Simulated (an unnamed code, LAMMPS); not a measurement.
## Liquid (Li,K)Br at 1100 K (70 atoms): a reference run and its variants

Density of this cell: 2.30 g/cm³. The cell holds 70 atoms: 21 Li, 14 K and 35 Br. Its edges and angles: a = 13.599 Å, b = 13.599 Å, c = 13.599 Å, α = 90.0°, β = 90.0°, γ = 90.0°. 70 atoms (21 Li, 14 K, 35 Br) placed at random at 2.3 g/cm³, melted at 1800 K for 10 ps at fixed volume with the Lennard-Jones and Coulomb ion parameters for SPC/E (Joung and Cheatham, J. Phys. Chem. B 112, 9020 (2008)), full charges. Snapshot at the end of a hold of 20 ps at 1100 K and fixed volume.

Geometry: as in the input.

Reference run: Kohn-Sham DFT, PBE, PAW (set soft_2), plane waves (unnamed code), cutoff 420 eV, Γ point, fermi-dirac smearing of 0.025 eV.

| Property | Result |
| --- | --- |
| r.m.s. force component | 0.2664 eV/Å |
| pressure | -0.5209 GPa |
| gap (highest filled to lowest empty level) | 2.907 eV |
| SCF cycles | 7 |
| time | 13 s on 8 threads of Arm Neoverse V2, shared host |

Variants, in no order:
A. k-mesh 2×2×2
B. functional HSE06
C. own harder PAW set (780 eV)

Q: Order the variants from the smallest to the largest r.m.s. change of the forces.

C, A, B.

| variant | Δ force, r.m.s. (meV/Å) | share of r.m.s. force (%) |
| --- | --- | --- |
| C. own harder PAW set (780 eV) | 0.393 | 0.147 |
| A. k-mesh 2×2×2 | 1.3 | 0.488 |
| B. functional HSE06 | 15.9 | 5.98 |

[Hosts, paths, dates, database ids (printed as entryN), source tags and the programs' standing remarks are cut or masked in the printed files.]
